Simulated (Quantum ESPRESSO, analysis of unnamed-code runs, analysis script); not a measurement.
# V_O in Al2O3 (R-3c): levels at two cutoffs (Quantum ESPRESSO)

Aim: the levels and formation energies of V_O in Al2O3 (R-3c), first at a low plane-wave cutoff, which gives cheap structures, then at a higher one. The model is a cell of 90 host atoms with 1 O taken out.

Method: two cutoffs on one cell, in Quantum ESPRESSO 7.5.

### 1. Starting point

The cell holds 89 atoms: 36 Al and 53 O. Its edges and angles: a = 8.279 Å, b = 8.279 Å, c = 13.029 Å, α = 90.0°, β = 90.0°, γ = 120.0°. It derives from Al2O3 (space group R-3c). Nearest the centre at fractional (0.537, 0.435, 0.417): Al35 at 1.86 Å, Al27 at 1.86 Å, Al5 at 1.98 Å, Al14 at 1.98 Å, O38 at 2.53 Å, O63 at 2.53 Å, O50 at 2.63 Å, O49 at 2.63 Å.

Structure file:

```
CELL_PARAMETERS angstrom
7.16997 4.13959 0.00000
-7.16997 4.13959 0.00000
0.00000 0.00000 13.02943
ATOMIC_POSITIONS crystal
Al 0.00000 0.00000 0.64787
Al 0.00000 0.33333 0.98120
Al 0.00000 0.66667 0.31454
Al 0.33333 0.00000 0.98120
Al 0.33333 0.33333 0.31454
Al 0.33333 0.66667 0.64787
Al 0.66667 0.00000 0.31454
Al 0.66667 0.33333 0.64787
Al 0.66667 0.66667 0.98120
Al 0.00000 0.00000 0.85213
Al 0.00000 0.33333 0.18546
Al 0.00000 0.66667 0.51880
Al 0.33333 0.00000 0.18546
Al 0.33333 0.33333 0.51880
Al 0.33333 0.66667 0.85213
Al 0.66667 0.00000 0.51880
Al 0.66667 0.33333 0.85213
Al 0.66667 0.66667 0.18546
Al 0.00000 0.00000 0.14787
Al 0.00000 0.33333 0.48120
Al 0.00000 0.66667 0.81454
Al 0.33333 0.00000 0.48120
Al 0.33333 0.33333 0.81454
Al 0.33333 0.66667 0.14787
Al 0.66667 0.00000 0.81454
Al 0.66667 0.33333 0.14787
Al 0.66667 0.66667 0.48120
Al 0.00000 0.00000 0.35213
Al 0.00000 0.33333 0.68546
Al 0.00000 0.66667 0.01880
Al 0.33333 0.00000 0.68546
Al 0.33333 0.33333 0.01880
Al 0.33333 0.66667 0.35213
Al 0.66667 0.00000 0.01880
Al 0.66667 0.33333 0.35213
Al 0.66667 0.66667 0.68546
O 0.23145 0.10188 0.08333
O 0.23145 0.43522 0.41667
O 0.23145 0.76855 0.75000
O 0.56478 0.10188 0.41667
O 0.56478 0.43522 0.75000
O 0.56478 0.76855 0.08333
O 0.89812 0.10188 0.75000
O 0.89812 0.43522 0.08333
O 0.89812 0.76855 0.41667
O 0.12957 0.23145 0.91667
O 0.12957 0.56478 0.25000
O 0.12957 0.89812 0.58333
O 0.46290 0.23145 0.25000
O 0.46290 0.56478 0.58333
O 0.46290 0.89812 0.91667
O 0.79624 0.23145 0.58333
O 0.79624 0.56478 0.91667
O 0.79624 0.89812 0.25000
O 0.20376 0.10188 0.75000
O 0.20376 0.43522 0.08333
O 0.20376 0.76855 0.41667
O 0.53710 0.10188 0.08333
O 0.53710 0.76855 0.75000
O 0.87043 0.10188 0.41667
O 0.87043 0.43522 0.75000
O 0.87043 0.76855 0.08333
O 0.23145 0.12957 0.41667
O 0.23145 0.46290 0.75000
O 0.23145 0.79624 0.08333
O 0.56478 0.12957 0.75000
O 0.56478 0.46290 0.08333
O 0.56478 0.79624 0.41667
O 0.89812 0.12957 0.08333
O 0.89812 0.46290 0.41667
O 0.89812 0.79624 0.75000
O 0.10188 0.20376 0.25000
O 0.10188 0.53710 0.58333
O 0.10188 0.87043 0.91667
O 0.43522 0.20376 0.58333
O 0.43522 0.53710 0.91667
O 0.43522 0.87043 0.25000
O 0.76855 0.20376 0.91667
O 0.76855 0.53710 0.25000
O 0.76855 0.87043 0.58333
O 0.10188 0.23145 0.58333
O 0.10188 0.56478 0.91667
O 0.10188 0.89812 0.25000
O 0.43522 0.23145 0.91667
O 0.43522 0.56478 0.25000
O 0.43522 0.89812 0.58333
O 0.76855 0.23145 0.25000
O 0.76855 0.56478 0.58333
O 0.76855 0.89812 0.91667
```

Screening for the image-charge correction: ε∞ = (3.30, 3.30, 3.26) along x, y and z, ε0 = (9.71, 9.71, 11.85) along x, y and z, from a response run on this crystal (DFPT, PBEsol, ph.x of Quantum ESPRESSO) at that run's own cell.

The cell's shortest repeat is 8.3 Å.

### 2. The charge states at 27 Ry

Each charge needs its own total energy at its own relaxed structure. The first state starts from small random displacements of the atoms near the defect, and the others from the structure of a charge already relaxed. A uniform background keeps charged cells neutral.

Method: Quantum ESPRESSO plane-wave DFT, PBEsol, GBRV 1.5 PBEsol potentials. One state in full; the table below says how the others differ.

Input file pw.in:

```
&CONTROL
  calculation = 'relax'
  prefix = 'pwscf'
  outdir = './tmp'
  pseudo_dir = './pseudo'
  tprnfor = .true.
  disk_io = 'low'
  nstep = 70
  forc_conv_thr = 0.0019
  etot_conv_thr = 0.0001
/
&SYSTEM
  ibrav = 0
  nat = 89
  ntyp = 2
  ecutwfc = 27
  ecutrho = 216
  nbnd = 216
  occupations = 'fixed'
  tot_charge = 2
  nosym = .true.
/
&ELECTRONS
  conv_thr = 9d-08
  electron_maxstep = 100
  mixing_beta = 0.5
/
&IONS
  ion_dynamics = 'bfgs'
/
ATOMIC_SPECIES
Al    26.9815 al_pbesol_v1.uspp.F.UPF
O     15.9990 o_pbesol_v1.2.uspp.F.UPF
CELL_PARAMETERS angstrom
   7.1699720241    4.1395853575    0.0000000000
  -7.1699720241    4.1395853575    0.0000000000
   0.0000000000   -0.0000000001   13.0294269420
ATOMIC_POSITIONS crystal
Al     0.0000000000    0.0000000000    0.6478683795
Al     0.0000000000    0.3333333333    0.9812017128
[... 2 atom lines left out ...]
Al     0.3337520732    0.3290755916    0.3119628881
[... 8 atom lines left out ...]
Al     0.3398406704    0.3381254988    0.5178249274
[... 12 atom lines left out ...]
Al     0.6660142860    0.6700794831    0.4841938098
[... 7 atom lines left out ...]
Al     0.6659315673    0.3286091549    0.3547582293
[... 2 atom lines left out ...]
O      0.2291225644    0.4344567998    0.4202747470
[... 10 atom lines left out ...]
O      0.4695094763    0.2328923428    0.2496773083
O      0.4660845563    0.5615243001    0.5818649967
[... 12 atom lines left out ...]
O      0.2322682585    0.1350326755    0.4146162115
[... 11 atom lines left out ...]
O      0.4360344623    0.2071957724    0.5800413796
[... 3 atom lines left out ...]
O      0.7653398877    0.5361923121    0.2466220900
[... 5 atom lines left out ...]
O      0.4411287175    0.5678813463    0.2479675869
[... 2 atom lines left out ...]
O      0.7656571011    0.5662795031    0.5803836736
O      0.7685491057    0.8981175610    0.9166666667
K_POINTS crystal
1
0.25 0.25 0.25 1.0
```

Input file pp_potential.in:

```
&INPUTPP
  prefix = 'pwscf'
  outdir = './tmp'
  filplot = 'potential.dat'
  plot_num = 11
/
&PLOT
  nfile = 1
  filepp(1) = 'potential.dat'
  iflag = 3
  output_format = 6
  fileout = 'potential.cube'
/
```

Run with:

```
$ OMP_NUM_THREADS=1 mpirun -n 4 pw.x -in pw.in > pw.out
$ OMP_NUM_THREADS=1 mpirun -n 4 pp.x -in pp_potential.in > pp_potential.out
```

The program printed:

```text
[shortened: banners, details of potentials and solvers, and blank lines are left out]
     one sub-group per band group will be used
     scalapack distributed-memory algorithm (size of sub-group:  2*  2 procs)
     bravais-lattice index     =            0
     lattice parameter (alat)  =      15.6454  a.u.
     unit-cell volume          =    5219.4677 (a.u.)^3
     number of atoms/cell      =           89
     number of atomic types    =            2
     number of electrons       =       424.00
     number of Kohn-Sham states=          216
     kinetic-energy cutoff     =      27.0000  Ry
     charge density cutoff     =     216.0000  Ry
     scf convergence threshold =      9.0E-08
     mixing beta               =       0.5000
     number of iterations used =            8  plain     mixing
     energy convergence thresh.=      1.0E-04
     force convergence thresh. =      1.9E-03
     Exchange-correlation= SLA  PW   PSX  PSC
                           (   1   4  10   8   0   0   0)
[...]
total energy              =   -1960.27751732 Ry
     estimated scf accuracy    <          6.8E-09 Ry
     iteration #  6     ecut=    27.00 Ry     beta= 0.50
[...]
k = 0.0000 0.5000 0.1589 ( 12378 PWs)   bands (ev):
   -11.5365 -11.2590 -11.2038 -11.1537 -10.9403 -10.9056 -10.8314 -10.6362
[...]
highest occupied, lowest unoccupied level (ev):     7.3129   11.0594
!    total energy              =   -1960.27751733 Ry
     estimated scf accuracy    <          3.4E-10 Ry
[...]
convergence has been achieved in   6 iterations
     Forces acting on atoms (cartesian axes, Ry/au):
     atom    1 type  1   force =    -0.00031925    0.00022033   -0.00108847
[...]
Total force =     0.006038     Total SCF correction =     0.000044
[...]
bfgs converged in  15 scf cycles and  14 bfgs steps
[...]
End of BFGS Geometry Optimization
     Final energy             =   -1960.2775173268 Ry
[...]
ATOMIC_POSITIONS (crystal)
Al               0.0002371533        0.0006474886        0.6527180946
[...]
JOB DONE.
```

It took 12 min on 4 MPI ranks of Arm Neoverse V1, shared host; peak memory 1.5 GiB; 47 min of CPU time.

The runs, on 4 MPI ranks of Arm Neoverse V1, shared host:

```
charge  moment held (μB)                k-points  occupations    outcome  force calls  largest force component (eV/Å)    time
    +2           no spin  one point at (¼, ¼, ¼)        fixed  converged           15                           0.028  12 min
     0           no spin  one point at (¼, ¼, ¼)        fixed  converged           16                           0.040  12 min
    +1                 1  one point at (¼, ¼, ¼)        fixed  converged           11                           0.022  19 min
```

### 3. The charge states at 40 Ry

Each charge needs its own total energy at its own relaxed structure. These runs start from structures relaxed at a lower cutoff in the same cell. A uniform background keeps charged cells neutral.

Method: Quantum ESPRESSO plane-wave DFT, PBEsol, GBRV 1.5 PBEsol potentials. One state in full; the table below says how the others differ.

Input file pw.in:

```
&CONTROL
  calculation = 'relax'
  prefix = 'pwscf'
  outdir = './tmp'
  pseudo_dir = './pseudo'
  tprnfor = .true.
  disk_io = 'low'
  nstep = 70
  forc_conv_thr = 0.00097
  etot_conv_thr = 0.0001
/
&SYSTEM
  ibrav = 0
  nat = 89
  ntyp = 2
  ecutwfc = 40
  ecutrho = 324
  nbnd = 216
  occupations = 'fixed'
  tot_charge = 2
  nosym = .true.
/
&ELECTRONS
  conv_thr = 9d-08
  electron_maxstep = 100
  mixing_beta = 0.5
/
&IONS
  ion_dynamics = 'bfgs'
/
ATOMIC_SPECIES
Al    26.9815 al_pbesol_v1.uspp.F.UPF
O     15.9990 o_pbesol_v1.2.uspp.F.UPF
CELL_PARAMETERS angstrom
   7.1699720241    4.1395853575    0.0000000000
  -7.1699720241    4.1395853575    0.0000000000
   0.0000000000   -0.0000000001   13.0294269420
ATOMIC_POSITIONS crystal
Al     0.0002371533    0.0006474886    0.6527180946
Al    -0.0012738154    0.3322021609    0.9786401351
[... 2 atom lines left out ...]
Al     0.3153476178    0.3222109810    0.3046075111
[... 8 atom lines left out ...]
Al     0.3154587873    0.3266270246    0.5285814094
[... 12 atom lines left out ...]
Al     0.6862918914    0.7001288796    0.4934021789
[... 7 atom lines left out ...]
Al     0.6861437250    0.3193878940    0.3397728437
[... 2 atom lines left out ...]
O      0.2435796313    0.4345256172    0.4175847857
[... 10 atom lines left out ...]
O      0.4667728498    0.2350776479    0.2548642099
O      0.4667336653    0.5654705344    0.5786759542
[... 12 atom lines left out ...]
O      0.2442313794    0.1434989092    0.4157488130
[... 11 atom lines left out ...]
O      0.4397572394    0.2132651034    0.5775850347
[... 3 atom lines left out ...]
O      0.7663859890    0.5324297697    0.2545131411
[... 5 atom lines left out ...]
O      0.4400183338    0.5598791405    0.2555190077
[... 2 atom lines left out ...]
O      0.7666158845    0.5671886861    0.5784949487
O      0.7669644349    0.8965032249    0.9169240935
K_POINTS crystal
1
0.25 0.25 0.25 1.0
```

pp_potential.in is that of step 2.

The program printed:

```text
[shortened: banners, details of potentials and solvers, and blank lines are left out]
[banner, memory and clock lines left out]
     one sub-group per band group will be used
     bravais-lattice index     =            0
     lattice parameter (alat)  =      15.6454  a.u.
     unit-cell volume          =    5219.4677 (a.u.)^3
     number of atoms/cell      =           89
     number of atomic types    =            2
     number of electrons       =       424.00
     number of Kohn-Sham states=          216
     kinetic-energy cutoff     =      40.0000  Ry
     charge density cutoff     =     324.0000  Ry
     scf convergence threshold =      9.0E-08
     mixing beta               =       0.5000
     number of iterations used =            8  plain     mixing
     energy convergence thresh.=      1.0E-04
     force convergence thresh. =      9.7E-04
     Exchange-correlation= SLA  PW   PSX  PSC
                           (   1   4  10   8   0   0   0)
     nstep                     =           70
[...]
energy             new  =   -1961.6855168269 Ry
     new trust radius        =       0.0022421705 bohr
[...]
ATOMIC_POSITIONS (crystal)
Al               0.0002365406        0.0006712236        0.6526854223
[...]
Self-consistent Calculation
[...]
k = 0.0000 0.5000 0.1589 ( 22296 PWs)   bands (ev):
   -11.4912 -11.2119 -11.1571 -11.1065 -10.8918 -10.8560 -10.7820 -10.5849
[...]
highest occupied, lowest unoccupied level (ev):     7.3041   11.0489
!    total energy              =   -1961.68564311 Ry
[...]
convergence has been achieved in   6 iterations
     Forces acting on atoms (cartesian axes, Ry/au):
     atom    1 type  1   force =    -0.00011802    0.00010206   -0.00011902
[...]
Total force =     0.003640     Total SCF correction =     0.000025
[...]
bfgs converged in   3 scf cycles and   2 bfgs steps
[...]
End of BFGS Geometry Optimization
     Final energy             =   -1961.6856431102 Ry
[...]
ATOMIC_POSITIONS (crystal)
Al               0.0002401367        0.0006981093        0.6526605427
```

Run time: 3.6 min. Hardware: 4 MPI ranks; peak memory 2 GiB; 14 min of CPU time.

The runs, on 4 MPI ranks of Arm Neoverse V1, shared host:

```
charge  moment held (μB)                k-points  occupations    outcome  force calls  largest force component (eV/Å)     time
    +2           no spin  one point at (¼, ¼, ¼)        fixed  converged            3                           0.016  3.6 min
     0           no spin  one point at (¼, ¼, ¼)        fixed  converged            3                           0.019  3.6 min
    +1                 1  one point at (¼, ¼, ¼)        fixed  converged            3                           0.013  7.3 min
```

### 4. Corrections

A charged cell interacts with its periodic copies and the background. The energy of a point charge, screened by the host's static dielectric constant, removes the leading part. The potential at far atoms (Gaussian weight of 0.7 Å), less the host's and less the model's, gives a shift, which enters times the charge. Each cutoff has its own host run, band edges and elemental references.

The cutoff of 27 Ry, by state, in eV:

```
charge  moment (μB)  energy over the host, electrons at the valence top  point-charge term  shift at far sites  its spread  correction
    +2            0                                             437.395              0.808              -0.164       0.072       0.480
     0            0                                             443.201              0.000              -0.093       0.020       0.000
    +1            1                                             440.260              0.202              -0.131       0.030       0.071
```

The cutoff of 40 Ry, by state, in eV:

```
charge  moment (μB)  energy over the host, electrons at the valence top  point-charge term  shift at far sites  its spread  correction
    +2            0                                             437.771              0.808              -0.163       0.071       0.483
     0            0                                             443.565              0.000              -0.093       0.020       0.000
    +1            1                                             440.629              0.202              -0.130       0.031       0.072
```

### 5. Side by side

Gap and levels in eV, each from its own valence top; in brackets without the correction:

```
cutoff    gap        (+2/+1)         (+1/0)
 27 Ry  5.941  2.456 (2.865)  2.870 (2.941)
 40 Ry  5.988  2.447 (2.857)  2.865 (2.936)
```

Formation energies in eV, Fermi level at the valence top, the exchanged atoms taken from or given to their elements:

```
charge  27 Ry  40 Ry  difference
    +2  1.818  1.804      -0.014
    +1  4.274  4.251      -0.023
     0  7.144  7.116      -0.028
```

### 6. Outcome

* difference in the gap: 0.047 eV
* largest difference in a level: 0.009 eV
* largest difference in a formation energy: 0.028 eV

What this shows: The corrected levels differ by at most 0.009 eV, at (+2/+1), the gaps by 0.047 eV and the formation energies by 0.028 eV. The cutoff of 27 Ry gives (+2/+1) at 2.46 and (+1/0) at 2.87 eV above the valence top, in a gap of 5.94 eV (charges 0 to +2 were run). The cutoff of 40 Ry gives (+2/+1) at 2.45 and (+1/0) at 2.86 eV above the valence top, in a gap of 5.99 eV (charges 0 to +2 were run). From the first structures the second relaxations gained at most 0.002 eV. The remarks that follow take the numbers of the cutoff of 40 Ry. At this k-point the host supercell misses the unit cell's energy on a dense mesh by 0.012 eV an atom, so the levels may move on a mesh. The potential shift scatters over the far sites; times the charge that is up to 0.14 eV, a measure of how far the corrections hold. Under Al-rich conditions the lowest formation energy of the charges run is negative for Fermi levels from 0.00 to 1.68 eV. The elemental reference is the O2 molecule, taken at 0 K, with no correction of the binding and no zero-point energy. Core time for the states listed: 2.8 h with the cutoff of 27 Ry, the first from displaced ideal sites and the others chained to it, 58 min with the cutoff of 40 Ry from relaxed ones, on shared hosts. Two cutoffs alone don't show that the higher one is converged. Keep in mind: one k-point off the zone centre stands for the whole zone; periodic copies of the defect are only 8.3 Å apart; the host was not tested for a distortion of lower energy; PBEsol makes the gap too small and tends to spread out bound carriers.

[Logs are printed without paths, hosts, clocks, repeated set-up lines and the standing remarks that a program may print on its own settings, such as how far it seeks lower states.]

[Hosts, paths, dates, database ids (printed as entryN), source tags and the programs' standing remarks are cut or masked in the printed files.]

[Where a table of states has a column of steps, it counts the stored structures, which are thinned; the runs took as many ionic steps or more.]

[For some hosts the program warned that the k-mesh of the response run may be too coarse for force constants and the static dielectric constant; such warnings are not shown here.]
